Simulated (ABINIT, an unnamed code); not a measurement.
# RbPbCl3 (Pm-3m): G0W0 with ABINIT, start to end, part 2 of 2

Aim: the G0W0 gap of RbPbCl3 (Pm-3m) on LDA, step by step.

ABINIT 10.8.3; LDA and many-body steps on it, plane waves. Known limits of the many-body steps: not at the basis limit; no spin-orbit coupling; coarse k mesh.

So far. Step 2 (Ground state): The gap is direct, at (0.500, 0.500, 0.500). Step 3 (Empty states on the mesh, 2×2×2 mesh, 127 bands): On this mesh the gap is 2.011 eV.

### 4. Screening, 2×2×2 mesh, 117 bands, screening to 98 eV

The RPA dielectric matrix is built and inverted for each q.

This step: RPA screening on LDA, plane waves, norm-conserving pseudopotentials.

The input, run.abi:

```
acell 3*1.0 Angstrom
rprim 
  5.723076000000 0.000000000000 0.000000000000
  0.000000000000 5.723076000000 0.000000000000
  0.000000000000 0.000000000000 5.723076000000
ntypat 3
znucl 37 82 17
natom 5
typat 1 2 3 3 3
xred 
  0.500000000000 0.500000000000 0.500000000000
  -0.000000000000 -0.000000000000 -0.000000000000
  0.500000000000 -0.000000000000 -0.000000000000
  -0.000000000000 0.500000000000 -0.000000000000
  -0.000000000000 -0.000000000000 0.500000000000
pp_dirpath "pseudos"
pseudos "Rb.upf, Pb.upf, Cl.upf"
ecut 32
ngkpt 2 2 2
nshiftk 1
shiftk 0 0 0
kptopt 1
chksymbreak 0
istwfk *1
occopt 1
irdwfk 1
optdriver 3
nband 117
ecuteps 3.6
inclvkb 2
awtr 1
symchi 1
indata_prefix "in"
outdata_prefix "out"
tmpdata_prefix "tmp"
```

The run is started by

```bash
$ OMP_NUM_THREADS=1 mpirun -n 4 abinit run.abi > log
```

Numbers of over 12 decimals in the logs are rounded to 6 here.

The program printed:

```text
.Version 10.8.3 of ABINIT. v10.8.2 released Aug 2026.

 Symmetries : space group Pm -3 m (#221); Bravais cP (primitive cubic)
[... echo of the input left out ...]
== DATASET  1 ==================================================================
-   mpi_nproc: 4, omp_nthreads: 1 (-1 if OMP is not activated)

--- !DatasetInfo
iteration_state: {dtset: 1, }
dimensions: {natom: 5, nkpt: 4, mband: 117, nsppol: 1, nspinor: 1, nspden: 1, mpw: 11056, }
cutoff_energies: {ecut:  32.0, pawecutdg:  -1.0, }
electrons: {nelect:   5.20000000E+01, charge:   0.00000000E+00, occopt:   1.00000000E+00, tsmear:   1.00000000E-02, }

 SCREENING: Calculation of the susceptibility and dielectric matrices

 Based on a program developped by R.W. Godby, V. Olevano, G. Onida, and L. Reining.
 Incorporated in ABINIT by V. Olevano, G.-M. Rignanese, and M. Torrent.
.Using double precision arithmetic ; gwpc =  8

[... cell and pseudopotentials left out ...]
--------------------------------------------------------------------------------

 ==== K-mesh for the wavefunctions ====
 Number of points in the irreducible wedge :     4
[... list of points left out ...]
 Together with 48 symmetry operations and time-reversal symmetry
 yields     8 points in the full Brillouin Zone.

 ==== Q-mesh for the screening function ====
 Number of points in the irreducible wedge :     4
[... list of points left out ...]
 Together with 48 symmetry operations and time-reversal symmetry
 yields     8 points in the full Brillouin Zone.

 setmesh: FFT mesh size selected  =    40x   40x   40
          total number of points  =        64000

 vcoul_init : cutoff-mode = AUXILIARY_FUNCTION
 q-points for optical limit:   1
     1)      0.000010    0.000020    0.000030

- screening: taking advantage of time-reversal symmetry
- Maximum band index for partially occupied states nbvw = 26
- Remaining bands to be divided among processors   nbcw = 91
- Number of bands treated by each node ~22

 Number of electrons calculated from density =   52.0000; Expected =   52.0000
 average of density, n =  0.041107
 r_s =    1.7975
 omega_plasma =   19.5576 [eV]

 calculating chi0 at frequencies [eV] :
  1    0.000000E+00    0.000000E+00
  2    0.000000E+00    1.955756E+01

--------------------------------------------------------------------------------
  q-point number  1        q = ( 0.000000, 0.000000, 0.000000) [r.l.u.]
--------------------------------------------------------------------------------
[... chi0 elements left out ...]
 For q-point:  0.000010 0.000020 0.000030
  dielectric constant =   6.6998
  dielectric constant without local fields =   7.5966

  Average fulfillment of the sum rule on Im[epsilon] for q-point    1 :     52.03  [%]
[... wings left out ...]
  q-point number  2        q = ( 0.500000, 0.000000, 0.000000) [r.l.u.]
--------------------------------------------------------------------------------
[... chi0 elements left out ...]
  Average fulfillment of the sum rule on Im[epsilon] for q-point    2 :     59.62  [%]

 [... 2 further q-points ...]
```

This step gave:

```
ε∞ with local fields, on this mesh, along the program's q direction : 6.700
the same without local fields                                       : 7.597
plasma frequency                                                    : 19.56 eV
plane waves in the screening matrix                                 : 437
```

Local fields lower ε∞ by 12 %. On a Γ-centred mesh this coarse the value itself is usually too large, while a short band sum pulls it down.

### 5. Self-energy, 2×2×2 mesh, 117 bands, screening to 98 eV

The self-energy is evaluated for the states that the input lists, and the levels follow from it, in one-shot runs by the linearised quasiparticle equation.

This step: G0W0 on LDA, plane waves, norm-conserving pseudopotentials.

run.abi, as its differences from that of step 4:

```diff
@@ -26,8 +26,17 @@
 irdwfk 1
-optdriver 3
+optdriver 4
 nband 117
+gwcalctyp 0
+ecutsigx 32
+symsigma 1
+nkptgw 2
+kptgw 
+  0.5000000000 0.5000000000 0.5000000000
+  0.0000000000 0.0000000000 0.0000000000
+bdgw 
+  23 29
+  24 29
 ecuteps 3.6
-inclvkb 2
-awtr 1
-symchi 1
+irdscr 1
+ppmodel 1
 indata_prefix "in"
```

The program printed:

```text
.Version 10.8.3 of ABINIT. v10.8.2 released Aug 2026.

 Symmetries : space group Pm -3 m (#221); Bravais cP (primitive cubic)
[... echo of the input left out ...]
== DATASET  1 ==================================================================
-   mpi_nproc: 4, omp_nthreads: 1 (-1 if OMP is not activated)

--- !DatasetInfo
iteration_state: {dtset: 1, }
dimensions: {natom: 5, nkpt: 4, mband: 117, nsppol: 1, nspinor: 1, nspden: 1, mpw: 11056, }
cutoff_energies: {ecut:  32.0, pawecutdg:  -1.0, }
electrons: {nelect:   5.20000000E+01, charge:   0.00000000E+00, occopt:   1.00000000E+00, tsmear:   1.00000000E-02, }

 SIGMA: Calculation of the GW corrections

 Based on a program developped by R.W. Godby, V. Olevano, G. Onida, and L. Reining.
 Incorporated in ABINIT by V. Olevano, G.-M. Rignanese, and M. Torrent.
.Using double precision arithmetic ; gwpc =  8

[... cell and pseudopotentials left out ...]
--------------------------------------------------------------------------------

 ==== K-mesh for the wavefunctions ====
 Number of points in the irreducible wedge :     4
[... list of points left out ...]
 Together with 48 symmetry operations and time-reversal symmetry
 yields     8 points in the full Brillouin Zone.

 ==== Q-mesh for screening function ====
 Number of points in the irreducible wedge :     4
[... list of points left out ...]
 Together with 48 symmetry operations and time-reversal symmetry
 yields     8 points in the full Brillouin Zone.

 vcoul_init : cutoff-mode = AUXILIARY_FUNCTION
 q-points for optical limit:   1
     1)      0.000010    0.000020    0.000030
 setmesh: FFT mesh size selected  =    60x   60x   60
          total number of points  =       216000

 Number of electrons calculated from density =   52.0000; Expected =   52.0000
 average of density, n =  0.041107
 r_s =    1.7975
 omega_plasma =   19.5576 [eV]

 === KS Band Gaps ===
  >>>> For spin  1
   Minimum direct gap =   2.0111 [eV], located at k-point      :   0.5000  0.5000  0.5000
   Fundamental gap    =   2.0111 [eV], Top of valence bands at :   0.5000  0.5000  0.5000
                                       Bottom of conduction at :   0.5000  0.5000  0.5000
 SIGMA fundamental parameters:
 PLASMON POLE MODEL  1
 number of plane-waves for SigmaX                11019
 number of plane-waves for SigmaC and W            437
 number of plane-waves for wavefunctions         11019
 number of bands                                   117
 number of independent spin polarizations            1
 number of spinorial components                      1
 number of k-points in IBZ                           4
 number of q-points in IBZ                           4
 number of symmetry operations                      48
 number of k-points in BZ                            8
 number of q-points in BZ                            8
 number of frequencies for dSigma/dE                 9
 frequency step for dSigma/dE [eV]                0.25
 number of omega for Sigma on real axis              0
 max omega for Sigma on real axis  [eV]           0.00
 zcut for avoiding poles [eV]                     0.10

 EPSILON^-1 parameters (SCR file):
 dimension of the eps^-1 matrix on file            437
 dimension of the eps^-1 matrix used               437
 number of plane-waves for wavefunctions         11019
 number of bands                                   117
 number of q-points in IBZ                           4
 number of frequencies                               2
 number of real frequencies                          1
 number of imag frequencies                          1

 matrix elements of self-energy operator (all in [eV])

 Perturbative Calculation

--- !SelfEnergy_ee
iteration_state: {dtset: 1, }
kpoint     : [   0.500,    0.500,    0.500, ]
spin       : 1
KS_gap     :    2.011
QP_gap     :    3.639
Delta_QP_KS:    1.628
data: !SigmaeeData |
     Band     E0 <VxcDFT>   SigX SigC(E0)      Z dSigC/dE  Sig(E)    E-E0       E
       23  -0.819 -14.025 -18.361   3.234   0.769  -0.301 -14.872  -0.847  -1.666
       24  -0.819 -14.025 -18.361   3.234   0.769  -0.301 -14.872  -0.847  -1.666
       25  -0.819 -14.025 -18.361   3.234   0.769  -0.301 -14.872  -0.847  -1.666
       26   0.879 -15.503 -17.906   2.128   0.788  -0.269 -15.720  -0.217   0.662
       27   2.890 -10.725  -6.241  -2.759   0.818  -0.223  -9.315   1.410   4.300
       28   2.890 -10.725  -6.241  -2.759   0.818  -0.223  -9.315   1.410   4.300
       29   2.890 -10.725  -6.241  -2.759   0.818  -0.223  -9.315   1.410   4.300

--- !SelfEnergy_ee
iteration_state: {dtset: 1, }
kpoint     : [   0.000,    0.000,    0.000, ]
spin       : 1
KS_gap     :    4.917
QP_gap     :    6.623
Delta_QP_KS:    1.706
data: !SigmaeeData |
     Band     E0 <VxcDFT>   SigX SigC(E0)      Z dSigC/dE  Sig(E)    E-E0       E
       24  -1.179 -13.729 -18.055   3.243   0.768  -0.301 -14.561  -0.832  -2.011
       25  -1.179 -13.729 -18.055   3.243   0.768  -0.301 -14.561  -0.832  -2.011
       26  -1.179 -13.729 -18.055   3.243   0.768  -0.301 -14.561  -0.832  -2.011
       27   3.737  -6.416  -2.402  -2.978   0.845  -0.184  -5.541   0.874   4.612
       28   5.837  -6.576  -2.427  -2.870   0.846  -0.182  -5.494   1.082   6.919
       29   5.837  -6.576  -2.427  -2.870   0.846  -0.182  -5.494   1.082   6.919

== END DATASET(S) ==============================================================
================================================================================

 -outvars: echo values of variables after computation  --------
           etotal      0.0000000000E+00
            nband         117
             nkpt           4
          spgroup         221
 [... the other variables as echoed above ...]

 Calculation completed.
```

This step gave:

```
G0W0 gap on the points computed              : 3.638 eV
starting gap on the mesh                     : 2.011 eV
k of the valence top                         : 0.5, 0.5, 0.5
k of the conduction bottom                   : 0.5, 0.5, 0.5
Z at the valence top                         : 0.788
Z at the conduction bottom                   : 0.818
least direct G0W0 gap on the computed points : 3.638 eV
```

The gap on the mesh goes from 2.01 eV to 3.64 eV, a correction of +1.63 eV.

Limits: finite bands, cutoff and mesh; no spin-orbit coupling; coarse k mesh. v1 is the top filled band, c1 the lowest empty one. The levels before and after the correction (eV, zero at the valence-band top of each column):

|  | conduction bottom | valence top |
| --- | --- | --- |
| Kohn-Sham | 2.01 | 0.00 |
| G0W0 | 3.64 | 0.00 |

|  | level | energy (eV) |
| --- | --- | --- |
| Kohn-Sham | (0.5 0.5 0.5) v4-v2 | -1.698 |
| Kohn-Sham | (0.5 0.5 0.5) v1 | 0.000 |
| Kohn-Sham | (0.5 0.5 0.5) c1-c3 | 2.011 |
| G0W0 | (0.5 0.5 0.5) v4-v2 | -2.328 |
| G0W0 | (0.5 0.5 0.5) v1 | 0.000 |
| G0W0 | (0.5 0.5 0.5) c1-c3 | 3.638 |

### 7. Results

```yaml
lda_gap: 2.01 eV, direct
g0w0_gap_on_the_mesh: 3.64 eV
gw_settings: 2×2×2 mesh, 117 bands, screening to 98 eV, Godby-Needs plasmon pole
known_limits: not at the basis limit; no spin-orbit coupling; coarse k mesh
```

What this shows: G0W0 moves the gap on the mesh from 2.01 eV to 3.64 eV (+1.63 eV), with Z of 0.79 and 0.82 at the edges. Local fields lower the RPA ε∞ on this mesh from 7.60 to 6.70; a Γ-centred mesh this coarse tends to raise both, most where the direct gap is narrow, while a short band sum lowers them. Only 2 of the mesh's irreducible points were corrected, so a valley elsewhere could overtake. Bands and cutoff are finite, so the gap is not at the basis limit. The miss can reach some tenths of an eV and take either sign; the mesh is an error of its own. In the G0W0 run levels were corrected at 2 k points alone, so a gap called «on the mesh» is the least over those, and an edge elsewhere would be missed. The 2×2×2 mesh is coarse for this cell, which bears on the long-range parts of exchange and screening. Where an edge is built on 6p states of lead, bismuth or thallium, scalar-relativistic gaps usually stand too wide, by a few tenths to over one eV. This is the ideal cubic cell; many perovskites, halides above all, are cubic only on average, and local tilts or off-centring can widen the gap. The many-body steps are scalar-relativistic: spin-orbit coupling is not in them.

[Paths, hosts, dates, memory and timing lines, banners, echoed tables and standing remarks are left out of the program output.]

[Logs are printed without paths, hosts, clocks, repeated set-up lines and the standing remarks that a program may print on its own settings, such as how far it seeks lower states.]

[Runs of the session that timed out or met a known fault of the program may be left out.]

[Hosts, paths, dates, database ids (printed as entryN), source tags and the programs' standing remarks are cut or masked in the printed files.]

[G0W0 gaps are taken among the corrected bands and points alone; a level outside them can change the order at an edge.]

[Where the unnamed code stands beside ABINIT at settings called matched, ABINIT's density can come from a denser mesh and the files from another edition; pairs whose starting gaps differed by over 0.03 eV were left out, so agreement reads better than it is.]
